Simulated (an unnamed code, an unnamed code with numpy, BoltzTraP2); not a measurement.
# Carriers in LaN, part 2 of 2

How do electrons and holes move in LaN? Find the band edges, their curvature and the transport coefficients against doping.

unnamed code; DFT LDA, scalar-relativistic, plane waves, PAW.

So far. Step 6 (Bands over the whole zone): On this path the gap is indirect, 1.19 eV, with the valence top between M and Γ and the conduction bottom at Γ. The least direct gap is 1.46 eV. Step 9 (Effective masses): The refined gap is 1.189 eV, 11 meV under the value on the ground-state mesh, which misses an extremum. Spin–orbit coupling is left out, and with these heavy atoms it can move the edges and change the masses.

## 10. Boltzmann transport at constant relaxation time

Boltzmann transport with one relaxation time: doping only moves the chemical potential, and τ drops out of the Seebeck and Hall coefficients.

This step: DFT LDA, scalar-relativistic, plane waves, PAW (unnamed code with numpy post-processing).

This step gave:

* hole density-of-states mass at 300 K: 1.97 m_e, all valleys
* electron density-of-states mass at 300 K: 0.699 m_e, all valleys; rough where light
* gap used: 1.189 eV

Rigid bands, constant relaxation time; rows that the mesh does not resolve are left out; y agrees with x. Transport, by row, the first 40 of 48 rows:

```csv
T (K),"doping (cm^-3, + holes)",mu - E_VBM (eV),S x (uV/K),S z (uV/K),sigma/tau x (1/(Ω m s)),sigma/tau z (1/(Ω m s)),kappa_e/tau x (W/(m K s)),kappa_e/tau z (W/(m K s)),S² sigma/tau x (W/(m K² s)),S² sigma/tau z (W/(m K² s)),"R_H, B along z (cm³/C)",Lorenz number (1e-8 V²/K²),conductivity mass (m_e),minority/majority carriers,mean S with tau ~ 1/DOS (uV/K)
300,-1.00e21,1.641,-23.2,-28.7,4.37e19,1.50e19,3.21e14,1.15e14,2.35e10,1.23e10,-0.00634,2.46,0.825,1.80e-29,-6.5
300,-3.00e20,1.407,-45.9,-52.2,1.60e19,4.65e18,1.12e14,3.29e13,3.38e10,1.27e10,-0.0209,2.33,0.691,5.40e-25,-25.1
300,-1.00e20,1.293,-90.6,-95.8,5.87e18,1.56e18,3.78e13,1.04e13,4.82e10,1.44e10,-0.0625,2.15,0.635,1.30e-22,-60.4
300,-3.00e19,1.225,-167,-171.5,1.83e18,4.72e17,1.08e13,2.87e12,5.12e10,1.39e10,-0.208,1.96,0.613,6.10e-21,-126.9
300,-1.00e19,1.185,-252.1,-256.1,6.18e17,1.58e17,3.47e12,9.21e11,3.93e10,1.03e10,-0.625,1.88,0.606,8.70e-20,-206.9
300,-3.00e18,1.15,-352.2,-356,1.86e17,4.74e16,1.02e12,2.72e11,2.31e10,6.00e9,-2.08,1.84,0.604,1.10e-18,-304.7
300,-1.00e18,1.12,-445.8,-449.5,6.21e16,1.58e16,3.40e11,9.02e10,1.23e10,3.19e9,-6.25,1.83,0.604,1.10e-17,-397.6
300,-1.00e17,1.06,-643.7,-647.4,6.22e15,1.58e15,3.39e10,9.00e9,2.58e9,6.62e8,-62.5,1.83,0.603,1.10e-15,-595.1
300,1.00e17,0.1692,812.7,804.3,4.11e15,2.30e15,2.34e10,1.17e10,2.72e9,1.49e9,54.9,1.85,0.803,1.10e-15,768.6
300,1.00e18,0.1096,614.4,606,4.11e16,2.30e16,2.34e11,1.17e11,1.55e10,8.46e9,5.49,1.85,0.803,1.10e-17,570.3
300,3.00e18,0.081,519.9,511.4,1.23e17,6.92e16,7.02e11,3.51e11,3.34e10,1.81e10,1.83,1.85,0.803,1.20e-18,476
300,1.00e19,0.0492,416.7,408,4.12e17,2.31e17,2.35e12,1.17e12,7.15e10,3.84e10,0.548,1.86,0.802,1.10e-19,373.4
300,3.00e19,0.0189,323.6,314.4,1.24e18,6.92e17,7.10e12,3.55e12,1.30e11,6.84e10,0.183,1.87,0.8,1.10e-20,281.8
300,1.00e20,-0.0188,224.8,214.1,4.17e18,2.31e18,2.43e13,1.22e13,2.11e11,1.06e11,0.0545,1.9,0.793,7.60e-22,187.4
300,3.00e20,-0.0657,141.4,128.7,1.29e19,6.86e18,7.83e13,3.91e13,2.59e11,1.14e11,0.0179,1.99,0.775,4.10e-23,110.2
300,1.00e21,-0.157,67.9,59.6,4.50e19,2.08e19,2.98e14,1.39e14,2.08e11,7.38e10,0.00514,2.21,0.763,3.60e-25,39
600,-1.00e21,1.63,-50,-77,4.31e19,1.56e19,6.39e14,2.95e14,1.08e11,9.27e10,-0.00637,2.57,0.829,4.70e-15,-7.5
600,-3.00e20,1.396,-89.2,-101,1.56e19,4.64e18,2.02e14,6.53e13,1.24e11,4.74e10,-0.0211,2.18,0.709,1.40e-12,-53.3
600,-1.00e20,1.271,-156,-166.2,5.62e18,1.56e18,6.58e13,1.99e13,1.37e11,4.31e10,-0.0629,1.97,0.661,4.80e-11,-113.7
600,-3.00e19,1.182,-247.7,-257.2,1.74e18,4.69e17,1.92e13,5.68e12,1.07e11,3.10e10,-0.209,1.86,0.643,9.00e-10,-200.9
600,-1.00e19,1.117,-338.7,-347.9,5.85e17,1.57e17,6.33e12,1.86e12,6.71e10,1.89e10,-0.628,1.83,0.637,9.40e-9,-290.1
600,-3.00e18,1.052,-441.1,-450.2,1.76e17,4.70e16,1.89e12,5.55e11,3.42e10,9.52e9,-2.09,1.81,0.636,1.10e-7,-391.8
600,-1.00e18,0.9948,-535.4,-544.4,5.87e16,1.57e16,6.30e11,1.85e11,1.68e10,4.64e9,-6.28,1.81,0.635,1.00e-6,-485.8
600,-1.00e17,0.8754,-733.4,-742.3,5.88e15,1.57e15,6.44e10,1.92e10,3.16e9,8.64e8,-62.8,1.85,0.635,1.00e-4,-684
600,1.00e17,0.4001,897.2,882.5,4.28e15,2.17e15,4.84e10,2.18e10,3.44e9,1.69e9,52.7,1.84,0.789,1.00e-4,847.7
600,1.00e18,0.281,699.1,684.2,4.28e16,2.17e16,4.63e11,2.12e11,2.09e10,1.02e10,5.27,1.77,0.789,1.00e-6,651.2
600,3.00e18,0.2241,604.5,589.6,1.28e17,6.51e16,1.39e12,6.37e11,4.69e10,2.26e10,1.76,1.77,0.789,1.10e-7,556.6
600,1.00e19,0.1613,500.9,486,4.28e17,2.17e17,4.64e12,2.12e12,1.07e11,5.12e10,0.527,1.77,0.788,1.00e-8,453.1
600,3.00e19,0.1032,406.7,391.7,1.28e18,6.49e17,1.40e13,6.39e12,2.12e11,9.97e10,0.175,1.78,0.788,1.10e-9,359
600,1.00e20,0.0361,304.4,289.5,4.30e18,2.15e18,4.72e13,2.15e13,3.98e11,1.80e11,0.0524,1.8,0.787,8.90e-11,257.3
600,3.00e20,-0.0341,213.8,199.3,1.30e19,6.32e18,1.46e14,6.63e13,5.93e11,2.51e11,0.0173,1.86,0.786,7.70e-12,167.5
600,1.00e21,-0.1402,124.9,113,4.28e19,1.94e19,5.28e14,2.27e14,6.67e11,2.47e11,0.005,2.04,0.806,2.90e-13,76.7
900,-1.00e21,1.606,-76.6,-132.4,4.15e19,1.68e19,8.79e14,5.29e14,2.44e11,2.95e11,-0.00651,2.54,0.847,4.60e-10,-15.1
900,-3.00e20,1.374,-128.3,-155.7,1.49e19,4.70e18,2.82e14,1.23e14,2.46e11,1.14e11,-0.0213,2.21,0.734,3.10e-8,-79.4
900,-1.00e20,1.235,-203.8,-225.2,5.32e18,1.56e18,9.21e13,3.61e13,2.21e11,7.93e10,-0.0636,2.01,0.693,5.60e-7,-153.2
900,-3.00e19,1.12,-300,-319.7,1.64e18,4.69e17,2.73e13,1.03e13,1.48e11,4.79e10,-0.211,1.92,0.677,8.10e-6,-247.8
900,-1.00e19,1.029,-392.4,-411.4,5.50e17,1.56e17,9.12e12,3.42e12,8.48e10,2.65e10,-0.634,1.91,0.672,7.90e-5,-339.6
900,-3.00e18,0.9333,-494.2,-512.3,1.66e17,4.70e16,3.02e12,1.16e12,4.05e10,1.23e10,-2.11,2.11,0.67,9.00e-4,-442
900,-1.00e18,0.848,-578.6,-590.5,5.60e16,1.59e16,1.85e12,7.78e11,1.88e10,5.56e9,-6.19,3.89,0.666,0.0081,-534.2
900,-1.00e17,0.7018,-385,-236.1,1.07e16,3.46e15,5.09e12,2.09e12,1.59e9,1.93e8,-21.7,54.7,-,0.35,-625
```

Mean of the diagonal. Table of Seebeck coefficient by p-type doping:

```
p-type doping (cm^-3)  300 K (μV/K)  600 K (μV/K)  900 K (μV/K)
               1.0e17           810           892           410
               1.0e18           612           694           729
               3.0e18           517           600           649
               1.0e19           414           496           547
               3.0e19           320           402           453
               1.0e20           221           299           350
               3.0e20           137           209           259
               1.0e21          65.1           121           166
```

The density of states has structure finer than the step of the table below, so its rows give means over 0.2 eV, whole bins alone (the curve runs from -1.5 to 2.68 eV). Peaks (eV: height): -1.42: 6.61, -1.24: 6.62, -0.70: 4.69, 2.38: 4.06.

The density of states by energy, zero at the valence-band maximum; means over each step:

```csv
energy (eV),density of states (states/eV/cell)
-1.4,5.81
-1.2,5.08
-1.0,3.58
-0.8,3.54
-0.6,2.66
-0.4,1.67
-0.2,0.795
0.0,0.160
0.2,0
0.4,0
0.6,0
0.8,0
1.0,0
1.2,0.0344
1.4,0.141
1.6,0.235
1.8,0.604
2.0,1.44
2.2,2.71
2.4,3.72
```

The hot, lightly doped rows show conduction by both carriers. Its onset is set by the gap, which a semilocal level does not get right.

Settings: bands on 14×14×16 points, 2050 star functions (5 a point), sums on 77×77×96; no shift of the gap.

The thermal density-of-states mass of electrons, 0.70 mₑ, agrees with 0.67 mₑ from the curvature and the valley count.

## 11. The same bands in BoltzTraP2

A public code on the same bands checks the own sums.

This step: DFT LDA, scalar-relativistic, plane waves, PAW; rigid bands, constant relaxation time (BoltzTraP2 26.3.1).

The run is started by

```sh
$ btp2 -vv -n 2 interpolate -m 3 -e -0.1 -E 0.1 boltztrap.boltztrap
$ btp2 -vv -n 2 integrate interpolation.bt2 200:900:200
```

Run time: 4.5 s. Hardware: 2 threads of Arm Neoverse V2, shared host; peak memory 0.48 GiB.

Resolved: 1.6 or more steps of the interpolation mesh to the thermal or Fermi wavevector, and some 400 points in the thermal shell; interpolated between the rows of .condtens and .halltens to the stated doping; y agrees with x. Transport, by row, the first 40 of 48 rows:

| T (K) | doping (cm^-3, + holes) | mu - E_VBM (eV) | S x (uV/K) | S z (uV/K) | sigma/tau x (1/(Ω m s)) | sigma/tau z (1/(Ω m s)) | kappa_e/tau x (W/(m K s)) | kappa_e/tau z (W/(m K s)) | R_H xyz, B along z (cm³/C) | resolved by the mesh |
| --- | --- | --- | --- | --- | --- | --- | --- | --- | --- | --- |
| 200 | -1.00e21 | 1.643 | -6.7 | -9.4 | 4.61e19 | 1.58e19 | 1.97e14 | 6.74e13 | -0.00604 | no |
| 200 | -3.00e20 | 1.408 | -19.8 | -37.6 | 1.68e19 | 4.84e18 | 7.47e13 | 2.07e13 | -0.02 | no |
| 200 | -1.00e20 | 1.296 | -50.2 | -66.8 | 6.41e18 | 1.57e18 | 2.43e13 | 7.14e12 | -0.0579 | no |
| 200 | -3.00e19 | 1.234 | -123.4 | -130.3 | 1.80e18 | 4.74e17 | 8.60e12 | 1.95e12 | -0.215 | no |
| 200 | -1.00e19 | 1.201 | -197.7 | -211.8 | 6.56e17 | 1.55e17 | 2.42e12 | 6.12e11 | -0.6 | no |
| 200 | -1.00e18 | 1.154 | -403.9 | -398 | 6.14e16 | 1.51e16 | 1.94e11 | 6.21e10 | -6.43 | no |
| 200 | 1.00e18 | 0.0605 | 563.9 | 559 | 3.84e16 | 2.27e16 | 1.56e11 | 8.40e10 | 5.91 | no |
| 200 | 1.00e19 | 0.0196 | 366.9 | 362.3 | 3.86e17 | 2.28e17 | 1.59e12 | 8.41e11 | 0.586 | no |
| 200 | 3.00e19 | -0.0017 | 276.3 | 270.6 | 1.16e18 | 6.89e17 | 4.84e12 | 2.53e12 | 0.193 | no |
| 200 | 1.00e20 | -0.0305 | 186.8 | 173.9 | 3.98e18 | 2.34e18 | 1.59e13 | 8.69e12 | 0.0562 | no |
| 200 | 3.00e20 | -0.0709 | 99 | 93.9 | 1.34e19 | 7.07e18 | 4.98e13 | 2.80e13 | 0.0175 | no |
| 200 | 1.00e21 | -0.1602 | 56.3 | 41.1 | 4.76e19 | 2.14e19 | 1.94e14 | 9.90e13 | 0.00521 | no |
| 400 | -1.00e21 | 1.639 | -30.5 | -42.8 | 4.36e19 | 1.52e19 | 4.26e14 | 1.64e14 | -0.00636 | yes |
| 400 | -3.00e20 | 1.404 | -58.5 | -68.1 | 1.60e19 | 4.66e18 | 1.43e14 | 4.25e13 | -0.0209 | no |
| 400 | -1.00e20 | 1.288 | -113.4 | -122.1 | 5.83e18 | 1.57e18 | 4.80e13 | 1.34e13 | -0.0623 | no |
| 400 | -3.00e19 | 1.214 | -199.7 | -206.4 | 1.82e18 | 4.72e17 | 1.37e13 | 3.73e12 | -0.207 | no |
| 400 | -1.00e19 | 1.166 | -287.4 | -295.1 | 6.12e17 | 1.57e17 | 4.48e12 | 1.20e12 | -0.62 | no |
| 400 | -1.00e18 | 1.082 | -483.4 | -490.5 | 6.14e16 | 1.56e16 | 4.38e11 | 1.19e11 | -6.22 | no |
| 400 | 1.00e18 | 0.164 | 650.7 | 637.9 | 4.16e16 | 2.28e16 | 3.05e11 | 1.51e11 | 5.52 | yes |
| 400 | 1.00e19 | 0.0839 | 452.7 | 439.8 | 4.16e17 | 2.28e17 | 3.07e12 | 1.52e12 | 0.551 | yes |
| 400 | 3.00e19 | 0.0443 | 358.8 | 345.8 | 1.25e18 | 6.83e17 | 9.27e12 | 4.58e12 | 0.183 | yes |
| 400 | 1.00e20 | -0.0031 | 257.3 | 244.2 | 4.23e18 | 2.27e18 | 3.17e13 | 1.56e13 | 0.0545 | yes |
| 400 | 3.00e20 | -0.0574 | 168.9 | 156.2 | 1.29e19 | 6.70e18 | 1.03e14 | 4.93e13 | 0.0179 | no |
| 400 | 1.00e21 | -0.1528 | 91.1 | 79.2 | 4.46e19 | 2.05e19 | 3.68e14 | 1.73e14 | 0.00511 | no |
| 600 | -1.00e21 | 1.63 | -49.7 | -77.5 | 4.30e19 | 1.56e19 | 6.40e14 | 2.94e14 | -0.0064 | yes |
| 600 | -3.00e20 | 1.396 | -88.8 | -100.5 | 1.56e19 | 4.63e18 | 2.02e14 | 6.52e13 | -0.0211 | no |
| 600 | -1.00e20 | 1.272 | -155.4 | -166.1 | 5.63e18 | 1.56e18 | 6.60e13 | 1.98e13 | -0.0628 | no |
| 600 | -3.00e19 | 1.183 | -247.4 | -257.6 | 1.75e18 | 4.69e17 | 1.92e13 | 5.64e12 | -0.208 | yes |
| 600 | -1.00e19 | 1.118 | -338.4 | -348.6 | 5.88e17 | 1.56e17 | 6.33e12 | 1.84e12 | -0.624 | yes |
| 600 | -1.00e18 | 0.9952 | -535.2 | -545.2 | 5.90e16 | 1.56e16 | 6.28e11 | 1.82e11 | -6.24 | yes |
| 600 | 1.00e18 | 0.2813 | 699.8 | 684.3 | 4.24e16 | 2.18e16 | 4.59e11 | 2.12e11 | 5.34 | yes |
| 600 | 1.00e19 | 0.1616 | 501.6 | 486.1 | 4.25e17 | 2.17e17 | 4.63e12 | 2.13e12 | 0.533 | yes |
| 600 | 3.00e19 | 0.1034 | 407.4 | 391.8 | 1.28e18 | 6.51e17 | 1.40e13 | 6.41e12 | 0.178 | yes |
| 600 | 1.00e20 | 0.0364 | 305 | 289.6 | 4.27e18 | 2.16e18 | 4.72e13 | 2.16e13 | 0.053 | yes |
| 600 | 3.00e20 | -0.0338 | 214.6 | 199.4 | 1.29e19 | 6.34e18 | 1.47e14 | 6.64e13 | 0.0175 | yes |
| 600 | 1.00e21 | -0.14 | 125.9 | 113 | 4.29e19 | 1.95e19 | 5.22e14 | 2.27e14 | 0.00501 | no |
| 800 | -1.00e21 | 1.616 | -67.9 | -114.8 | 4.21e19 | 1.64e19 | 8.13e14 | 4.49e14 | -0.00646 | yes |
| 800 | -3.00e20 | 1.383 | -115.4 | -136 | 1.52e19 | 4.65e18 | 2.56e14 | 9.95e13 | -0.0212 | yes |
| 800 | -1.00e20 | 1.249 | -188.6 | -205.2 | 5.43e18 | 1.56e18 | 8.36e13 | 2.92e13 | -0.0632 | yes |
| 800 | -3.00e19 | 1.143 | -283.9 | -299.3 | 1.68e18 | 4.68e17 | 2.46e13 | 8.31e12 | -0.21 | yes |

Where its mesh resolves the carriers it lies within 1 µV/K of the own sums, in the mean over directions.

## 12. What came out

* gap: 1.189 eV, indirect
* valence-band maximum: Γ–M at 0.39
* conduction-band minimum: Γ
* electron masses (mₑ): 0.417, 0.417, 1.74
* hole masses (mₑ): 0.481, 0.995, 1.11
* hole valleys: 4
* Seebeck coefficient at 300 K, n-type 1e19 cm⁻³ (x, y, z): -252, -252, -256 µV/K
* Seebeck coefficient at 300 K, p-type 1e19 cm⁻³ (x, y, z): 417, 417, 408 µV/K

**Reading.** LaN has an indirect gap of 1.19 eV at this level, from Γ–M at 0.39 to Γ, with conductivity masses of 0.56 mₑ (from the curvature) for electrons and 0.75 mₑ for holes. The conduction valley is strongly anisotropic: its heaviest mass is 4.2 times its lightest. At 1e20 cm⁻³ and 300 K the power factor over τ is larger for holes, by a factor of 4.8; equal relaxation times are assumed, which favours heavy bands. At low doping and high temperature, carriers excited across this gap cut the Seebeck coefficient and raise the Lorenz number. BoltzTraP2 and the finer own interpolation differ by 0 µV/K in the median over 9 shared points, 1 at most. Between 1e17 and 1e18 cm⁻³ the Seebeck coefficient of holes falls by 198 µV/K, the (k/e) ln 10 = 198 µV/K a decade of a non-degenerate gas. Semilocal functionals usually give gaps that are too small, and light masses that are too light along with them. Spin–orbit coupling is left out, which can shift and split bands of the heavier elements. An elastic constant combination is negative: this structure is mechanically unstable.

[Launcher and loader lines and one remark on files are left out of these logs.]

[Logs are printed without paths, hosts, clocks, repeated set-up lines and the standing remarks that a program may print on its own settings, such as how far it seeks lower states.]

[Hosts, paths, dates, database ids (printed as entryN), source tags and the programs' standing remarks are cut or masked in the printed files.]
